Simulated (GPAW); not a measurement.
# Angle-resolved view of the (110) face of bcc W (7-atom slab), part 3 of 3

Wanted: the bands by layer, the work function or ionisation potential, and valence spectra of the (110) face of bcc W (7-atom slab). Spin–orbit coupling is left out of the bands unless a step names it.

From the literature, measured:
- Work function, clean W(110), literature thermionic value: 5.25 eV (thermionic emission (literature); single crystal used for calibration; Literature thermionic value used here to calibrate the spectrometer). Quoted in “Viable thermionic emission from graphene-covered metals”, 2012, arxiv:1204.5260.
- Relaxation, clean W(110), change of second interlayer spacing d23: 0 % (earlier experiment quoted in table; clean W(110) surface; quoted from earlier experiment, printed as 0 without uncertainty; caption gives percentage of the bulk lattice constant). Quoted in “Strain relaxation in small adsorbate islands: O on W(110)”, 2008, arxiv:0804.3953.
- Work function, clean W(110): 5.22 eV (Literature experimental value quoted in the paper's theory part, without source or temperature). Quoted in “Observation of hydrogen-induced Dzyaloshinskii-Moriya interaction and reversible switching of magnetic chirality”, 2021, arxiv:2103.01166.

GPAW 26.7.0; DFT, PBEsol, PAW datasets of GPAW, plane waves, scalar-relativistic.

So far, work function, upper face (eV): step 2 (relaxing the atoms) 4.86.

## Step 3: Layer-resolved bands, DOS and potential (continued)

The planar mean, electrostatic potential oscillates, so the rows of the table below give means over windows of 2.23 Å about each position, cut where the curve ends. Its maxima inside the range that stand out by 2 % of the span (Å: eV): 8.1: -3.61, 10.4: -2.80, 12.6: -2.62, 14.8: -2.62, 17.1: -2.80, 19.3: -3.61. Its minima: 7.1: -29.0, 9.2: -29.6, 11.5: -29.5, 13.7: -29.5, 15.9: -29.5, 18.2: -29.6, 20.3: -29.0.

From the Fermi level. The planar mean, electrostatic potential by z; means over each step:

z (Å), planar mean, electrostatic potential (eV) and a bar from the least value:
```
     1.11        4.9 ##############################
     3.34        4.9 ##############################
     5.57        0.3 #######################
     7.80      -15.2 
    10.03      -14.6 #
    12.26      -14.4 ##
    14.49      -14.4 ##
    16.72      -14.6 #
    18.95      -15.5 
    21.18       -8.8 ##########
    23.41        4.8 ##############################
    25.64        4.9 ##############################
```

DOS against E, zero at the Fermi level; read off at these points:

E (eV), DOS (states/eV/cell) and a bar:
```
   -9.750        0.0 
   -9.500        0.0 
   -9.250        0.2 
   -9.000        0.2 #
   -8.750        0.4 #
   -8.500        0.4 #
   -8.250        0.5 #
   -8.000        0.4 #
   -7.750        0.7 ##
   -7.500        0.8 ##
   -7.250        0.7 ##
   -7.000        0.9 ##
   -6.750        1.2 ###
   -6.500        1.4 ####
   -6.250        2.3 ######
   -6.000        4.0 ##########
   -5.750        4.9 #############
   -5.700        5.5 ##############
   -5.500        4.0 ##########
   -5.250        5.9 ###############
   -5.000        5.7 ###############
   -4.750        7.4 ###################
   -4.700        7.6 ####################
   -4.500        7.3 ###################
   -4.250        5.1 #############
   -4.000        3.5 #########
   -3.750        2.9 #######
   -3.500        8.5 ######################
   -3.250       11.4 #############################
   -3.200       11.7 ##############################
   -3.000       10.3 ###########################
   -2.750        8.0 #####################
   -2.500        8.2 #####################
   -2.250        8.4 ######################
   -2.000        9.4 ########################
   -1.800       10.2 ##########################
   -1.750        9.8 #########################
   -1.500        8.1 #####################
   -1.250        5.5 ##############
   -1.000        5.5 ##############
   -0.750        4.2 ###########
   -0.500        4.0 ##########
   -0.250        3.6 #########
    0.000        4.8 ############
```

Electrostatic potential energy averaged over the atom's compensation charge by atom:

| atom | electrostatic potential energy averaged over the atom's compensation charge (eV) |
| --- | --- |
| W1 | -94.9 |
| W2 | -95.1 |
| W3 | -95.1 |
| W4 | -95.2 |
| W5 | -95.1 |
| W6 | -95.1 |
| W7 | -94.9 |

States with weight above 0.08 nearest the zero at (½,0) of the zone, within the window kept, -7.9 to 3.1 eV (levels that the program groups as degenerate share a row):

```csv
E (eV),"weight, total","weight, top","weight, middle"
-1.94,1.00,0.30,0.41
-1.59,1.00,0.21,0.58
-1.26,1.00,0.40,0.20
-0.48,1.00,0.22,0.56
-0.13,1.00,0.23,0.54
0.79,1.00,0.43,0.15
1.12,1.00,0.35,0.31
1.78,1.00,0.39,0.22
1.88,1.00,0.10,0.80
1.89,1.00,0.42,0.17
```

States with weight above 0.08 nearest the zero at Γ of the zone, within the window kept, -7.9 to 3.1 eV (levels that the program groups as degenerate share a row):

```
E (eV)  weight, total  weight, top  weight, middle
 -1.42           1.00         0.43            0.14
 -1.25           1.00         0.27            0.46
 -1.15           1.00         0.45            0.11
 -1.15           1.00         0.39            0.22
 -1.13           1.00         0.19            0.62
 -0.80           1.00         0.27            0.45
 -0.64           1.00         0.38            0.24
  0.29           1.00         0.43            0.13
  0.35           1.00         0.30            0.39
  0.78           1.00         0.35            0.30
```

States with weight above 0.08 nearest the zero at (0,½) of the zone, within the window kept, -7.9 to 3.1 eV (levels that the program groups as degenerate share a row):

| E (eV) | weight, total | weight, top | weight, middle |
| --- | --- | --- | --- |
| -1.89 | 1.00 | 0.31 | 0.39 |
| -0.67 | 1.00 | 0.24 | 0.52 |
| -0.44 | 1.00 | 0.24 | 0.51 |
| 0.30 | 1.00 | 0.22 | 0.57 |
| 0.44 | 1.00 | 0.21 | 0.57 |
| 1.23 | 1.00 | 0.42 | 0.17 |
| 1.29 | 1.00 | 0.30 | 0.40 |
| 1.36 | 1.00 | 0.34 | 0.32 |
| 1.39 | 1.00 | 0.43 | 0.14 |
| 1.71 | 1.00 | 0.39 | 0.22 |

States with weight above 0.08 nearest the zero at (½,½) of the zone, within the window kept, -7.9 to 3.1 eV (levels that the program groups as degenerate share a row):

| E (eV) | weight, total | weight, top | weight, middle |
| --- | --- | --- | --- |
| -1.94 | 1.00 | 0.30 | 0.41 |
| -1.59 | 1.00 | 0.21 | 0.58 |
| -1.26 | 1.00 | 0.40 | 0.20 |
| -0.48 | 1.00 | 0.22 | 0.56 |
| -0.13 | 1.00 | 0.23 | 0.54 |
| 0.79 | 1.00 | 0.43 | 0.15 |
| 1.12 | 1.00 | 0.35 | 0.31 |
| 1.78 | 1.00 | 0.39 | 0.22 |
| 1.88 | 1.00 | 0.10 | 0.80 |
| 1.89 | 1.00 | 0.42 | 0.17 |

The largest force component on a free atom is 0.028 eV/Å, so the atoms are at rest for these settings too. The work function differs by 0.04 eV from that of the relaxation's coarser mesh, a measure of the mesh error.

## Step 4: Results

```json
{
 "work function": "4.90 eV",
 "states held at the top": "2.19 eV at (½,0) (49 % on each face)"
}
```

In words: The Fermi level of the (110) face of bcc W (7-atom slab) lies 4.90 eV below the vacuum. 1 level of weight over 0.3 between −3.0 and 3.0 eV at the labelled points keeps to the outer layers (over 36 % in the top region, under 6 % in the middle), as surface states do (in so thin a slab a quantum-well level with a node in the middle can look the same); it lies at 2.19 eV ((½,0)), an empty state that only inverse or two-photon photoemission would see. Against experiment, the work function is 4.90 eV here and 5.25 eV measured (quoted in “Viable thermionic emission from graphene-covered metals”, 2012, arxiv:1204.5260), 0.35 eV lower in the calculation. Papers on this face give 5.22 to 5.25 eV, so a single measurement carries that much doubt. Small or evenly spaced maxima in the DOS and spectra can be ripples of the k-mesh or the slab's few quantum-well levels. Spin–orbit coupling is left out, which matters for the heavy atoms here. The slab's own atoms span 13.2 Å, so bulk bands appear as a few quantum-well levels, and states of the two faces can mix.

Run times and hardware (GPAW, PBEsol, W, 7 atoms, cutoff 420 eV), all on 4 MPI ranks of Arm Neoverse V1, shared host:

| run | k-mesh | wall time |
| --- | --- | --- |
| relaxation | 14×14×1 | 11 min |
| SCF and bands | 16×16×1 | 4.6 min |

[Logs are printed without paths, hosts, clocks, repeated set-up lines and the standing remarks that a program may print on its own settings, such as how far it seeks lower states.]

[Hosts, paths, dates, database ids (printed as entryN), source tags and the programs' standing remarks are cut or masked in the printed files.]

[Maps of the electrostatic potential energy from the unnamed code leave out the sawtooth potential of an applied field or a dipole correction, so their vacuum need not be flat; work functions include it.]
